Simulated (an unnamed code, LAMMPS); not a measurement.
## Aqueous Cs+ and SO4 2-, 1.9 mol of salt per kg of water at 330 K (94 atoms): a reference run and its variants

Density of this cell: 1.52 g/cm³. The cell holds 94 atoms: 33 O, 1 S, 58 H and 2 Cs. Its edges and angles: a = 9.892 Å, b = 9.892 Å, c = 9.892 Å, α = 90.0°, β = 90.0°, γ = 90.0°. 29 H2O, 2 Cs+, 1 SO4 2- placed at random, at 1.52 g/cm³; overlaps pushed apart, then 10 ps at 420 K with Joung-Cheatham ions (J. Phys. Chem. B 112, 9020 (2008)); MMFF94 bonds, angles, torsions, charges and radii (Halgren, J. Comput. Chem. 17, 490 (1996)) in harmonic and 12-6 forms; SPC/E water (Berendsen, Grigera and Straatsma, J. Phys. Chem. 91, 6269 (1987)). Snapshot after 20 ps at 330 K and fixed volume.

Geometry: as in the input.

Reference run: Kohn-Sham DFT, PBE+D4, PAW (set soft_2), plane waves (unnamed code), cutoff 420 eV, Γ point, gaussian smearing of 0.025 eV.

```
r.m.s. force component                           : 0.6462 eV/Å
pressure                                         : -0.01166 GPa
gap (highest filled to lowest empty level) : 4.241 eV
SCF cycles                                       : 9
time                                             : 5.5 min on 4 threads of Arm Neoverse V1, shared host
```

Variants, in no order:
A. cutoff 200 eV
B. own harder PAW set (930 eV)
C. k-mesh 2×2×2

**Question.** Rank the variants by how far their forces lie from the reference's, least first.

C, B, A.

| variant | Δ force, r.m.s. (meV/Å) | share of r.m.s. force (%) |
| --- | --- | --- |
| C. k-mesh 2×2×2 | 4.01 | 0.621 |
| B. own harder PAW set (930 eV) | 11.3 | 1.75 |
| A. cutoff 200 eV | 583 | 90.2 |

[Logs are printed without paths, hosts, clocks, repeated set-up lines and the standing remarks that a program may print on its own settings, such as how far it seeks lower states.]

[Hosts, paths, dates, database ids (printed as entryN), source tags and the programs' standing remarks are cut or masked in the printed files.]

[The MMFF94 radii named for the starting cell were scaled by 0.96; in molecules described by MMFF94, hydrogen bound to N, O or S took a small fixed 12-6 site in their place.]
